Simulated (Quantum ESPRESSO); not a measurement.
# Collinear magnetic orders of InNi2SbO6 with Quantum ESPRESSO

A self-consistent run ends on one state, which hangs on the start. Several orders of InNi2SbO6 are started in Quantum ESPRESSO and their energies compared.

Calculated with Quantum ESPRESSO 7.5; PBEsol; plane waves with GBRV 1.5 PBEsol potentials, no spin-orbit coupling.

Experimental background.

“Spin and Dipole Ordering in Ni2InSbO6 and Ni2ScSbO6 with corundum-related structure” (2013, arxiv:1304.0474) reports for Ni2InSbO6, trigonal corundum-related Ni3TeO6 type, by neutron powder diffraction (solid state reaction powder, 1.7 K): moment (ordered Ni moment, helical model, equal on both Ni sites) 1.89 ± 0.05 μB [refined within an incommensurate spiral model; moment direction in the basal plane not …].

Report form: the programs' logs are mostly left out.

### 1. The structure

It takes space group R3 (No. 146, trigonal). The conventional cell has a = 5.286 Å, b = 5.286 Å, c = 14.240 Å, α = 90.00°, β = 90.00°, γ = 120.00°. In has 6 O at 2.13 to 2.29 Å nearest. Nearest to Ni lie 6 O at 2.05 to 2.15 Å. Ni has 6 O at 2.08 to 2.16 Å nearest. Nearest to Sb lie 6 O at 2.00 to 2.06 Å. Nearest to O lie 1 Sb at 2.00 Å and 2 Ni at 2.08 to 2.15 Å and 1 In at 2.29 Å. Nearest to O lie 2 Ni at 2.05 to 2.16 Å and 1 Sb at 2.06 Å and 1 In at 2.13 Å. Farther neighbours and most contacts between anions are not listed.

As a file:

```cif
data_structure
_symmetry_space_group_name_H-M 'R3:H'
_symmetry_Int_Tables_number 146
_cell_length_a 5.2863
_cell_length_b 5.2863
_cell_length_c 14.2400
_cell_angle_alpha 90.000
_cell_angle_beta 90.000
_cell_angle_gamma 120.000
_cell_volume 344.62
loop_
_atom_site_label
_atom_site_type_symbol
_atom_site_symmetry_multiplicity
_atom_site_Wyckoff_symbol
_atom_site_fract_x
_atom_site_fract_y
_atom_site_fract_z
_atom_site_occupancy
In1 In 3 a 0.66667 0.33333 0.12765 1
Ni1 Ni 3 a 0.00000 0.00000 0.00163 1
Ni2 Ni 3 a 0.33333 0.66667 0.17349 1
Sb1 Sb 3 a 0.00000 0.00000 0.30405 1
O1 O 9 b 0.34820 0.02540 0.23894 1
O2 O 9 b 0.31830 0.36880 0.06666 1
```

The cell comes from Materials Project 2023-11-01, a database of computed structures, and need not be the stable phase.

### 2. Start 1: ferro ++

The signs are those of the starting moments on the seeded atoms, the atoms that are given a moment.

pw.in reads:

```
&CONTROL
  calculation = 'scf'
  prefix = 'pwscf'
  outdir = './tmp'
  pseudo_dir = './pseudo'
  disk_io = 'nowf'
/
&SYSTEM
  ibrav = 0
  nat = 10
  ntyp = 4
  ecutwfc = 40
  ecutrho = 280
  nbnd = 66
  occupations = 'smearing'
  smearing = 'fd'
  degauss = 0.00367493
  nspin = 2
  starting_magnetization(1) = 0
  starting_magnetization(2) = 0.1111
  starting_magnetization(3) = 0
  starting_magnetization(4) = 0
/
&ELECTRONS
  conv_thr = 2d-08
  electron_maxstep = 150
  mixing_beta = 0.3
/
ATOMIC_SPECIES
In    114.8180 in_pbesol_v1.4.uspp.F.UPF
Ni     58.6934 ni_pbesol_v1.4.uspp.F.UPF
Sb    121.7600 sb_pbesol_v1.4.uspp.F.UPF
O      15.9990 o_pbesol_v1.2.uspp.F.UPF
CELL_PARAMETERS angstrom
   2.6431540372    1.5260256949    4.7466677741
  -2.6431540372    1.5260256949    4.7466677741
   0.0000000000   -3.0520513898    4.7466677741
ATOMIC_POSITIONS crystal
In      0.2056830000    0.2056830000    0.2056830000
Ni      0.9983680000    0.9983680000    0.9983680000
Ni      0.4931743300    0.4931743300    0.4931743300
Sb      0.6959510000    0.6959510000    0.6959510000
O       0.7864580000    0.0838620000    0.4128670000
O       0.0838620000    0.4128670000    0.7864580000
O       0.4128670000    0.7864580000    0.0838620000
O       0.3021400000    0.8828500000    0.6150450000
O       0.8828500000    0.6150450000    0.3021400000
O       0.6150450000    0.3021400000    0.8828500000
K_POINTS automatic
6 6 6 0 0 0
```

The run is started by

```console
OMP_NUM_THREADS=1 mpirun -n 4 pw.x -nk 4 -in pw.in > pw.out
```

Elapsed: 3.2 min, on 4 MPI ranks of Arm Neoverse V2, shared host; peak memory 0.99 GiB; 13 min of CPU time.

Spin moment in the atom's sphere by atom:

```
atom  spin moment in the atom's sphere (μB)
 In1                                   0.00
 Ni2                                   1.56
 Ni3                                   1.53
 Sb4                                   0.00
  O5                                   0.13
  O6                                   0.13
  O7                                   0.13
  O8                                   0.14
  O9                                   0.14
 O10                                   0.14
```

Numbers from this step:

```yaml
smearing_term_ts: 0.001978 eV
magnetization: 3.995 μB
absolute_magnetization: 4.117 μB
final_state: ferromagnetic
```

### 3. Start 2: antiferro +−

Edit pw.in of step 2 so:

```diff
@@ -10,6 +10,6 @@
   nat = 10
-  ntyp = 4
+  ntyp = 5
   ecutwfc = 40
   ecutrho = 280
-  nbnd = 66
+  nbnd = 64
   occupations = 'smearing'
@@ -20,4 +20,5 @@
   starting_magnetization(2) = 0.1111
-  starting_magnetization(3) = 0
+  starting_magnetization(3) = -0.1111
   starting_magnetization(4) = 0
+  starting_magnetization(5) = 0
 /
@@ -30,3 +31,4 @@
 In    114.8180 in_pbesol_v1.4.uspp.F.UPF
-Ni     58.6934 ni_pbesol_v1.4.uspp.F.UPF
+Ni1    58.6934 ni_pbesol_v1.4.uspp.F.UPF
+Ni2    58.6934 ni_pbesol_v1.4.uspp.F.UPF
 Sb    121.7600 sb_pbesol_v1.4.uspp.F.UPF
@@ -39,4 +41,4 @@
 In      0.2056830000    0.2056830000    0.2056830000
-Ni      0.9983680000    0.9983680000    0.9983680000
-Ni      0.4931743300    0.4931743300    0.4931743300
+Ni1     0.9983680000    0.9983680000    0.9983680000
+Ni2     0.4931743300    0.4931743300    0.4931743300
 Sb      0.6959510000    0.6959510000    0.6959510000
```

Wall time 3 min (4 MPI ranks); peak memory 0.95 GiB; 12 min of CPU time.

Spin moment in the atom's sphere by atom:

```
atom  spin moment in the atom's sphere (μB)
 In1                                   0.00
 Ni2                                   1.42
 Ni3                                  -1.44
 Sb4                                   0.00
  O5                                   0.01
  O6                                   0.01
  O7                                   0.01
  O8                                  -0.01
  O9                                  -0.01
 O10                                  -0.01
```

Numbers from this step:

```
smearing term TS       : 0.002601 eV
magnetization          : 0 μB
absolute magnetization : 3.429 μB
final state            : antiferromagnetic
```

### 4. Energies of the orders

An order is kept where moments of 0.15 μB or more survive with the typed signs; meshes match where a doubled cell samples the same k points as the first cell.

Orders:

```
       start        final state  typed order kept  energy over the lowest (meV a seeded atom)  largest site moment (μB)  net moment (μB a cell of the first run)  mesh matched  CPU time (s)
    ferro ++      ferromagnetic               yes                                       63.37                      1.56                                    3.995           yes           773
antiferro +-  antiferromagnetic               yes                                           0                     1.437                                  9.71e-4           yes         715.2
```

### 5. The lowest state again, with its states saved

Edit pw.in of step 3 so:

```diff
@@ -5,3 +5,3 @@
   pseudo_dir = './pseudo'
-  disk_io = 'nowf'
+  disk_io = 'low'
 /
@@ -9,2 +9,3 @@
   ibrav = 0
+  celldm(1) = 8
   nat = 10
@@ -13,3 +14,3 @@
   ecutrho = 280
-  nbnd = 64
+  nbnd = 68
   occupations = 'smearing'
@@ -35,6 +36,6 @@
 O      15.9990 o_pbesol_v1.2.uspp.F.UPF
-CELL_PARAMETERS angstrom
-   2.6431540372    1.5260256949    4.7466677741
-  -2.6431540372    1.5260256949    4.7466677741
-   0.0000000000   -3.0520513898    4.7466677741
+CELL_PARAMETERS alat
+   0.6243546544384    0.3604713278128    1.1212377622045
+  -0.6243546544384    0.3604713278128    1.1212377622045
+   0.0000000000000   -0.7209426556257    1.1212377622045
 ATOMIC_POSITIONS crystal
```

Run time: 3.3 min. Hardware: 4 MPI ranks; peak memory 0.96 GiB; 13 min of CPU time.

Numbers from this step:

```yaml
smearing_term_ts: 0.002602 eV
magnetization: 0 μB
absolute_magnetization: 3.429 μB
final_state: antiferromagnetic
largest_moment: 1.437 μB
```

### 6. Projections on atomic orbitals

projwfc.x projects the saved states on orthogonalised atomic orbitals of the pseudopotential files.

Elapsed: 4 s, on 4 MPI ranks; peak memory 0.35 GiB.

```
atom  moment in the sphere (μB)  Löwdin moment (μB)  Löwdin charge (e)
 In1                      0.002               0.003             11.809
 Ni2                      1.424               1.425             17.824
 Ni3                     -1.437              -1.441             17.803
 Sb4                     -0.001               0.000             12.858
  O5                      0.009               0.010              6.570
  O6                      0.009               0.010              6.570
  O7                      0.009               0.010              6.570
  O8                     -0.005              -0.005              6.553
  O9                     -0.005              -0.005              6.553
 O10                     -0.005              -0.005              6.553
```

### 7. Results

- lowest state found: antiferromagnetic (from antiferro +-)
- largest site moment: 1.44 μB
- next state with moments: ferromagnetic, 63.4 meV a seeded atom higher

**Reading.** The largest moment reads 1.44 μB in the sphere and 1.44 μB by Löwdin projection; a site moment hangs on how space is shared out. This is the lowest of 2 collinear or spinless starts, no proof of the ground state. A computed site moment is spin alone and hangs on the region that is counted: the program's spheres do not touch and miss the tail of the moment. Measured moments hold any orbital part as well, and belong to the order of the sample, which need not be the order of this run. No Hubbard term acts here. In such compounds local and semilocal functionals without one often delocalise the d electrons, and can shrink or lose moments and miss the size, sign and order of the couplings.

Calculation against experiment:

| quantity | measured | in the sphere | Löwdin |
| --- | --- | --- | --- |
| moment (Ni) (μB) | 1.89 | 1.44 (-24.0 %) | 1.44 (-23.7 %) |

Measured values from arxiv:1304.0474 (2013).

How well it matches: For the moment, of the levels listed nearest comes Löwdin (-23.7 %) and farthest in the sphere (-24.0 %). No cell relaxation is part of this session.

[Logs and program files are shortened in this print: banners, set-up blocks, solver, clock and traceback lines can be left out without a mark of their own.]

[Logs are printed without paths, hosts, clocks, repeated set-up lines and the standing remarks that a program may print on its own settings, such as how far it seeks lower states.]

[Hosts, paths, dates, database ids (printed as entryN), source tags and the programs' standing remarks are cut or masked in the printed files.]

[Where a cell is said to come from a database of computed structures, the database is the Materials Project.]
